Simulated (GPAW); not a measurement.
**K2Te (Fm-3m): changed settings of a GW run in GPAW**

What do changed inputs do to GW on K2Te (Fm-3m)?

Program: GPAW 26.7.0. Level of theory: LDA and many-body steps on it, plane waves. Results are calculated unless marked as measured.

The database entry behind the starting cell differs from later determinations by our own check (0.1 to 0.3 % short, probably kX units), so it need not match the best structure at ambient conditions.

**1. The starting structure**

The structure is cubic, space group Fm-3m (No. 225). The conventional cell has a = 8.152 Å, b = 8.152 Å, c = 8.152 Å, α = 90.00°, β = 90.00°, γ = 90.00°. Nearest to K lie 4 Te at 3.53 Å. Nearest to Te lie 8 K at 3.53 Å. Farther neighbours and most contacts between anions are not listed.

Coordinates:

```cif
data_structure
_symmetry_space_group_name_H-M 'P 1'
_symmetry_Int_Tables_number 1
_cell_length_a 5.7643
_cell_length_b 5.7643
_cell_length_c 5.7643
_cell_angle_alpha 60.000
_cell_angle_beta 60.000
_cell_angle_gamma 60.000
_cell_volume 135.44
loop_
_atom_site_label
_atom_site_type_symbol
_atom_site_fract_x
_atom_site_fract_y
_atom_site_fract_z
_atom_site_occupancy
K1 K 0.25000 0.25000 0.25000 1
K2 K 0.75000 0.75000 0.75000 1
Te3 Te 0.00000 0.00000 0.00000 1
```

The cell and positions come from the Crystallography Open Database and are kept as given unless a step says otherwise. Spin-orbit coupling is left out unless a step names it.

**2. Base**

This step: GPAW 26.7.0; G0W0 on LDA, plane waves, PAW.

Now the one-shot GW correction: screening in the RPA, then the self-energy of the levels asked for.

Input file run.py:

```python
import json
import numpy as np
from gpaw.mpi import world
from gpaw.response.g0w0 import G0W0

gw = G0W0('full.gpw',
    filename='gw',
    kpts=[0, 2],
    bands=(10, 14),
    ecut=39,
    nbands=74,
    integrate_gamma='WS',
    ppa=True)
gw.calculate()
res = {mode: {k: v for k, v in r.items() if k != 'sigma_eskwn'}
       for mode, r in gw.all_results.items()}

if world.rank == 0:
    with open('result.json', 'w') as f:
        json.dump(res, f, default=lambda x: x.tolist())
```

Run with:

```bash
mpirun -n 4 gpaw python run.py
```

Numbers of over 12 decimals in the logs are rounded to 6 here.

The program printed:

```text
Using integrator: PointIntegrator
FrequencyGridDescriptor(from 0.000+0.000j to 0.000+27.211j eV, 2 points)
Nonperiodic BCs:  [False False False]
Using integrator: PointIntegrator
FrequencyGridDescriptor(from 0.000+0.000j to 0.000+27.211j eV, 2 points)
Nonperiodic BCs:  [False False False]
  ___  _ _ _
 |   || | | |
 | | || | | |
 |__ ||_____|
 |___|

BZ k-points: Symmetries present (total): 48

  [... matrices ...]
8 k-points: 2 x 2 x 2 Monkhorst-Pack grid + [1/4,1/4,1/4]
3 k-points in the irreducible part of the Brillouin zone
       k-points in crystal coordinates                weights
   0:     0.00000000    0.00000000    0.00000000          1/8
   1:     0.50000000    0.50000000    0.00000000          3/8
   2:     0.50000000    0.50000000    0.50000000          4/8

Distributing spins, k-points and bands (1 x 2 x 4) over 4 processes
Number of blocks: 1

Quasi particle states:
k-points (IBZ indices): [0, 2]
Band range: (10, 14)
  [... matrices ...]
Computational parameters:
Plane wave cut-off: 39 eV
Number of bands: 74
Coulomb cutoff: None
Broadening: 0.1 eV

fxc modes: GW
Kernel: RPA
Using Godby-Needs plasmon-pole approximation:
  Fitting energy: i*E0, E0 = 1.000 Hartree
Summing all q:

Calculating screened Coulomb potential
No Coulomb truncation
FrequencyGridDescriptor(from 0.000+0.000j to 0.000+27.211j eV, 2 points)
Removing empty qpoint cache files...

Calculating chi0 body with:
    Ground state adapter containing:
    Number of spins: 1
    Number of kpoints: 8
    Number of irreducible kpoints: 3
    Number of completely occupied states: 12
    Number of partially occupied states: 12
    Occupied states memory: 4.94384765625 M / cpu

    Linear response parametrization:
    q_c: [0.0, 0.0, 0.0]
    Number of frequency points: 2
    Planewave cutoff: 39.0
    Number of bands: 74
    Number of planewaves: 65
    Broadening (eta): 1e-06
    comm.size: 4
    kncomm.size: 4
    blockcomm.size: 1

    Memory estimate of potentially large arrays:
        chi0_wGG: 0.128937 M / cpu
Integrating chi0 body.

Symmetries of q_c:
    Direct symmetries (Uq -> q): 48
    Indirect symmetries (TUq -> q): 0
In total 48 allowed symmetries.

  [... matrices ...]
3 groups of equivalent kpoints. 62.5% reduction.

Integral kind: response function
Integrating chi0 head and wings.

Symmetries of q_c:
    Direct symmetries (Uq -> q): 48
    Indirect symmetries (TUq -> q): 0
In total 48 allowed symmetries.

  [... matrices ...]
3 groups of equivalent kpoints. 62.5% reduction.

Integral kind: response function wings

Calculating chi0 body with:
    Ground state adapter containing:
    Number of spins: 1
    Number of kpoints: 8
    Number of irreducible kpoints: 3
    Number of completely occupied states: 12
    Number of partially occupied states: 12
    Occupied states memory: 4.94384765625 M / cpu

    Linear response parametrization:
[... the further q-points ...]

Results:
f:      Occupation numbers
eps:     KS-eigenvalues [eV]
vxc:     KS vxc [eV]
exx:     Exact exchange [eV]
sigma:   Self-energies [eV]
dsigma:  Self-energy derivatives
Z:       Renormalization factors
qp:      QP-energies [eV]

k-point 0 (0): (0.000, 0.000, 0.000)                GW
band       f     eps     vxc     exx   sigma  dsigma       Z      qp
                                                                   GW
  10   1.000   0.662 -12.171 -14.545   1.693  -0.247   0.802   0.116
  11   1.000   0.662 -12.171 -14.545   1.694  -0.247   0.802   0.116
  12   0.000   2.689  -7.477  -3.744  -2.856  -0.201   0.832   3.419
  13   0.000   5.572  -8.779  -3.869  -3.159  -0.216   0.823   7.012

k-point 1 (2): (0.500, 0.500, 0.500)                GW
band       f     eps     vxc     exx   sigma  dsigma       Z      qp
                                                                   GW
  10   1.000   0.718 -12.409 -14.799   1.711  -0.247   0.802   0.174
  11   1.000   0.718 -12.409 -14.799   1.711  -0.247   0.802   0.174
  12   0.000   4.508  -8.165  -4.002  -3.073  -0.210   0.827   5.409
  13   0.000   5.212  -7.685  -3.693  -2.968  -0.209   0.827   6.060
```

Run time: 7.3 s. Hardware: 4 MPI ranks of Arm Neoverse V1, shared host; peak memory 1.3 GiB; 29 s of CPU time.

Numbers from this step:

```
G0W0 gap on the points computed              : 3.245 eV
least direct G0W0 gap on the computed points : 3.303 eV
Z at the valence top                         : 0.8017
Z at the conduction bottom                   : 0.8324
starting gap on the mesh                     : 1.971 eV
k of the valence top                         : 0.5, 0.5, 0.5
k of the conduction bottom                   : 0, 0, 0
```

The gap on the mesh goes from 1.97 eV to 3.24 eV, a correction of +1.27 eV.

**3. Correction for sheets without truncation**

Edit run.py of step 2 so:

```diff
@@ -9,6 +9,7 @@
     bands=(10, 14),
-    ecut=39,
-    nbands=74,
-    integrate_gamma='WS',
-    ppa=True)
+    ecut=52,
+    nbands=115,
+    integrate_gamma='sphere',
+    ppa=True,
+    q0_correction=True)
 gw.calculate()
```

Run with:

```bash
mpirun -n 4 gpaw python run.py
```

The program printed:

```text
Using integrator: PointIntegrator
FrequencyGridDescriptor(from 0.000+0.000j to 0.000+27.211j eV, 2 points)
Nonperiodic BCs:  [False False False]
Using integrator: PointIntegrator
FrequencyGridDescriptor(from 0.000+0.000j to 0.000+27.211j eV, 2 points)
Nonperiodic BCs:  [False False False]

--- the script ended with ---
AssertionError
```

Run time: 13 s. Hardware: 4 MPI ranks; peak memory 0.58 GiB.

The run stopped with an error after 13 s.

The fault put into this input: correction for sheets without truncation.

**4. The runs together**

Times are wall times on 4 MPI ranks of Arm Neoverse V1, shared host, good to a factor of about two.

```csv
run,mesh,bands,screening cutoff (eV),DFT gap (eV),gap on the mesh (eV),direct (eV),time
base,2×2×2,74,39,1.971,3.245,3.303,7.3 s
```

**5. Summary of results**

```json
{"base": "3.245 eV", "known limits": "not at the basis limit; no spin-orbit coupling; coarse k mesh"}
```

What this shows: Bands and cutoff are finite, so the gap is not at the basis limit. The miss can reach some tenths of an eV and take either sign; the mesh is an error of its own. These stock PAW sets were not made for GW; the filled d or f shell of Te lies in the frozen core, which bears on start and correction. In the G0W0 run levels were corrected at 2 k points alone, so a gap called «on the mesh» is the least over those, and an edge elsewhere would be missed. The 2×2×2 mesh is coarse for this cell, which bears on the long-range parts of exchange and screening. Mesh or cutoff lie under what a gap needs, so these runs test behaviour and cost; their gaps are not to be quoted. The many-body steps are scalar-relativistic: spin-orbit coupling is not in them.

[Paths, hosts, dates, memory and timing lines, banners, echoed tables and standing remarks are left out of the program output.]

[Logs are printed without paths, hosts, clocks, repeated set-up lines and the standing remarks that a program may print on its own settings, such as how far it seeks lower states.]

[Runs of the session that timed out or met a known fault of the program may be left out.]

[Hosts, paths, dates, database ids (printed as entryN), source tags and the programs' standing remarks are cut or masked in the printed files.]
